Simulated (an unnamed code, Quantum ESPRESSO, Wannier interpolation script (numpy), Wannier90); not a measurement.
# HfPd: intrinsic spin Hall effect, part 2 of 2

How well does HfPd turn a charge current into a spin current?

unnamed code; PBE, plane waves, spinors with spin–orbit coupling; Wannier interpolation.

So far. Step 4 (Interpolation on dense meshes): The model follows the run's bands within 1.5 eV of the Fermi energy to 29 meV r.m.s. and 117 meV at worst, inside the 50 and 400 meV that were set as limits. Step 4 (Interpolation on dense meshes): On the meshes from coarse to fine the spin Hall component z:xy at 300 K reads 342, 339 and 341 (hbar/e) S/cm. The last step changes it by under 1 %, so at the Fermi energy the sum has settled for this model.

## Step 5: Another try

Level of this step: Wannier interpolation of PBE plane-wave DFT on spinors with spin-orbit coupling, PAW potentials; rigid bands, intrinsic parts (Wannier interpolation script (numpy)).

This run tests a mistake that is easy to make.

File berry.in:

```
seed = w
model = projections
fermi_energy = 19.99779
temperature = 300
threads = 4
meshes = 28 28 28  64 64 64
reduce_mesh = true
outer_window = 11.8 54.61
subspace_iterations = 15
spread_steps = 150
start = atomic
l_leaves_out = 2 5  # p shells of the metals
broadening = 0.2
use_projections = 3 6
frozen_window = 19.90 20.10
bands_file = bands.tsv
path = 0 0 0  0 0.5 0  0.5 0.5 0  0 0 0  0.5 0.5 0.5  0 0.5 0
check_window = 1.5
```

Launch:

```sh
python berry.py berry.in
```

Numbers of over 12 decimals in the logs are rounded to 6 here.

Output:

```text
Wannier interpolation of Berry-phase quantities

 bands 102, functions 20, k-points 64 (4 4 4), neighbours 6
 states in the outer window: 60 to 70; frozen: 0 to 2
 subspace: Omega_I = 15.3773 A^2 after 15 iterations; least singular value of the projections 7.06e-01; spread descent 9 steps; share on the trial orbitals 0.9170
 total spread 15.4002 A^2
   n      centre (A)                     spread (A^2)
   1    0.0000    0.0000    0.0000     1.0511
   2    0.0000    0.0000    0.0000     1.0511
   3    0.0000    0.0000    0.0000     0.9533
   4    0.0000    0.0000    0.0000     0.9533
   5    0.0000    0.0000    0.0000     0.9533
   6    0.0000    0.0000    0.0000     0.9533
[...]
sums are averaged over 96 operations of the point group (48 with time reversal)

 bands on the path within 1.5 eV of the Fermi level: miss against the run's own, r.m.s. 1087.2 meV, largest 2671 meV (490 levels)
 model ready after 3 s

 anomalous Hall conductivity at the Fermi level (S/cm)
   mesh            T = 0: yz          zx          xy    |  T: yz          zx          xy       seconds   points summed
   28   28   28          0.0         0.0         0.0  |         0.0         0.0         0.0       3.8     21952
   64   64   64          0.0         0.0         0.0  |         0.0         0.0         0.0       1.9     10560
 mesh 28 28 28: spin Hall z:xy x:yz y:zx       1.8       1.8       1.8; orbital      -8.7      -8.7      -8.7; Nernst   0.000   0.000   0.000
 mesh 64 64 64: spin Hall z:xy x:yz y:zx       1.8       1.8       1.8; orbital      -8.7      -8.7      -8.7; Nernst   0.000   0.000   0.000
 largest part removed by the averaging on the shifted mesh 28 28 28 (noise of model and mesh): ahc 0, shc 0, ohc 0

 at the Fermi level, T = 300 K: states below 10.008, density of states 0.107 /eV a cell
[...]
plasma energies xx yy zz (eV):    0.902    0.902    0.902
[...]
spin Hall conductivity ((hbar/e) S/cm); rows current, columns field
   x         0.0        0.0        0.0
             0.0        0.0        1.8
             0.0       -1.8        0.0
   y         0.0        0.0       -1.8
             0.0        0.0        0.0
             1.8        0.0        0.0
   z         0.0        1.8        0.0
            -1.8        0.0        0.0
             0.0        0.0        0.0
 orbital (atom-centred) Hall conductivity ((hbar/e) S/cm); rows current, columns field
   x         0.0        0.0        0.0
             0.0        0.0       -8.7
             0.0        8.7        0.0
   y         0.0        0.0        8.7
             0.0        0.0        0.0
            -8.7        0.0        0.0
   z         0.0       -8.7        0.0
             8.7        0.0        0.0
             0.0        0.0        0.0
[...]
done after 9 s
```

Elapsed: 9.3 s, on 4 threads of AMD EPYC 7B13 (Zen 3), shared host; peak memory 0.36 GiB; 26 s of CPU time.

The run finished. A setting was moved off its sound value on purpose, so it serves as a test and not as the result.

The fault put into the input: d and f orbitals alone for bands with s and p character (use_projections = "3 6" and frozen_window = "19.90 20.10").

Side by side:

```csv
quantity,this run,first run,difference
"miss along the path near the Fermi energy, r.m.s. (eV)",1.0872,0.029478,1.06
"miss along the path near the Fermi energy, largest (eV)",2.6709,0.11729,2.55
total spread (Å²),15.400,54.179,-38.8
spin Hall conductivity ((hbar/e) S/cm),2,341,-339
```

The two runs differ clearly in the spin Hall conductivity: 2 (hbar/e) S/cm against 341 (hbar/e) S/cm.

States near the Fermi energy mix d with s and p character, which a model of d functions alone can't follow. The s and p orbitals have to be projected too.

## Step 6: Another try

This run tests a mistake that is easy to make.

File input.yaml:

```yaml
crystal:
  lattice:
    - [3.30558441, 0.0, 0.0]
    - [0.0, 3.30558441, 0.0]
    - [0.0, 0.0, 3.30558441]
  atoms:
    - { symbol: Hf, position: [0.0, 0.0, 0.0] }
    - { symbol: Pd, position: [0.5, 0.5, 0.5] }
kpoints:
  mp_grid: { grid: [6, 6, 6] }
scf:
  occupations: { method: fermi_dirac, width: 0.05 }
  n_extra_bands: 24
  max_iter: 120
  lower_state_search: "off"
hamiltonian:
  xc: pbe
  pseudopotentials: { kind: paw_fr, paw: { folder: soft_1 } }
magnetization:
  noncollinear: true
  spin_orbit: true
checkpoint:
  read: ck
output:
  wannier:
    kmesh: [2, 2, 2]
    projections:
      - { species: Hf, l: s, shell: 6 }
      - { species: Hf, l: p, shell: 6 }
      - { species: Hf, l: d, shell: 5 }
      - { species: Pd, l: s, shell: 5 }
      - { species: Pd, l: p, shell: 5 }
      - { species: Pd, l: d, shell: 4 }
    seedname: w
    disentanglement:
      window: [11.8, 56.14]
      frozen_window: [11.8, 23.0]
      conv_tol: 1.0e-07
      mix: 1.0
    minimise: true
    stability_check: false
    conv_tol: 1.0e-05
    max_iter: 1500
    write_tb: true
```

Launch:

```sh
dft run input.yaml --threads 4 --pin off --max-ram 9216MiB --backend cpu --events-out ev --progress --plain --runs-dir out
```

Output:

```text
[...]
Crystal: 2 atoms, lattice volume = 36.120 Å³
Basis set: ecut = 420 eV, 739 PW (Γ)
Bands: 68, of which v1, the nominal top of the filled ones, is band 44 counted from 1 (43 counted from 0)
Symmetry: 48 space group operations + 48 with time reversal
[...]
k-points: 20 of 216
Projection manifold: j_resolved (fully-relativistic pseudo-atomic orbitals)
[...]
SCF iter   2: F=-22716.993367 eV  HF=-22716.993367 eV  |F-HF|=2.55e-10  |Δ(HF+E_count)|=   1.61e-7  Δρ=4.39e-6  dr2=4.62e-9  dr2_m=0.00e0 (ungated)  ethr=5.05e-11  |M|=0.00e0 ∫|m|=0.00e0 μB  |m|>n=0.0e0 m-floor=0.0e0 τ_xc=0.0e0  ⟨swp⟩=9.2  Hψ=2937  notcnv=0
SCF 1 converged in 2 iterations: F = -22716.993367 eV  dr2 = 4.62e-9
[...]
SCF converged after 2 iterations
Magnetization: |M| = 0.0000 μB,  M = (+0.0000, +0.0000, +0.0000) μB
Absolute magnetization: 0.0000 μB (∫|m|)
  site 0: m = (+0.0000, +0.0000, +0.0000) μB, |m| = 0.0000 μB  (R = 1.18 Å)
  site 1: m = (+0.0000, +0.0000, +0.0000) μB, |m| = 0.0000 μB  (R = 1.18 Å)
Free energy (F): -22716.993367 eV
[...]
Internal energy: -22716.966191 eV  (E = F + TS)
E sigma→0 (E₀):  -22716.979779 eV
Entropy (-TS):   -0.027176 eV (-13.588 meV/atom)
Fermi energy:    19.997806 eV
[...]
--- Band table (eV; the first three rows and the last of 20) ---
  k-point 0: bands = [... 40 lower, 16.8583, 16.8583, 20.7355, 20.7355, 20.7355, 20.7355, 24.3460, 24.3460, ... 20 higher]
  k-point 1: bands = [... 40 lower, 16.8719, 16.8719, 20.3661, 20.3661, 20.7956, 20.7956, 22.8984, 22.8984, ... 20 higher]
  k-point 2: bands = [... 40 lower, 16.9910, 16.9910, 19.5434, 19.5434, 20.0451, 20.0451, 21.4603, 21.4603, ... 20 higher]
  k-point 19: bands = [... 40 lower, 17.7896, 17.7896, 17.8558, 17.8558, 17.8558, 17.8558, 24.8348, 24.8348, ... 20 higher]
[...]
```

Wall time 8 s (4 threads); peak memory 0.81 GiB; 24 s of CPU time.

The run finished. A setting was moved off its sound value on purpose, so it serves as a test and not as the result.

The fault put into the input: a mesh of two points an axis.

Two points an axis resolve hoppings to the nearest cells alone, so the interpolation fails between the points. The mesh has to be finer.

## Step 7: A check by hand

The volume an atom is 18.06 Å³, and its cube root, d = 2.62 Å, serves as a length scale. One conductance quantum over that length gives (e²/h)/d = 3.874×10⁻⁵ S / 2.62×10⁻⁸ cm = 1479 S/cm. The computed 341 (ħ/e) × S/cm is 0.23 of that. For a sample with a resistivity of 50 μΩ cm (σ = 2×10⁴ S/cm, a value assumed for the example) the spin Hall angle, θ = (2e/ħ) σ_s/σ, would be 2 × 341/20000 = 3.4 %; authors who leave out the factor 2 quote half of that.

## Step 8: Results

| Property | Result |
| --- | --- |
| spin Hall conductivity z:xy (spin:current,field) at 300 K | 341 (hbar/e) S/cm |
| orbital Hall conductivity z:xy at 300 K, atom-centred L of d and f shells and p of p-block atoms | 2880 (hbar/e) S/cm |
| Wannier functions | 36, miss along the path 29 meV r.m.s. near the Fermi energy |

**Reading.** The spin Hall conductivity z:xy is 341 (hbar/e) S/cm. Within ±1.0 eV this spin Hall component is largest in size, about -598, with the Fermi energy shifted by 0.85 eV, and it changes sign in that range; away from zero shift the mesh wasn't checked. Along the transition series the intrinsic spin Hall conductivity tends to be negative up to about seven s and d electrons an atom and positive beyond, following the sign of L·S. This crystal has 7, near the change of sign. Only the intrinsic part is computed; wherever there are carriers, scattering adds side-jump and skew parts of either sign. The cell comes from a database of computed structures and need not be a phase that has been made.

[Logs and program files are shortened in this print: banners, set-up blocks, solver, clock and traceback lines can be left out without a mark of their own.]

[Logs are printed without paths, hosts, clocks, repeated set-up lines and the standing remarks that a program may print on its own settings, such as how far it seeks lower states.]

[Hosts, paths, dates, database ids (printed as entryN), source tags and the programs' standing remarks are cut or masked in the printed files.]

[Where a cell is said to come from a database of computed structures, the database is the Materials Project.]

[Lattice constants of own cells that a recipe calls measured were typed without a cited source.]

[This study's Quantum ESPRESSO runs used version 7.5.]
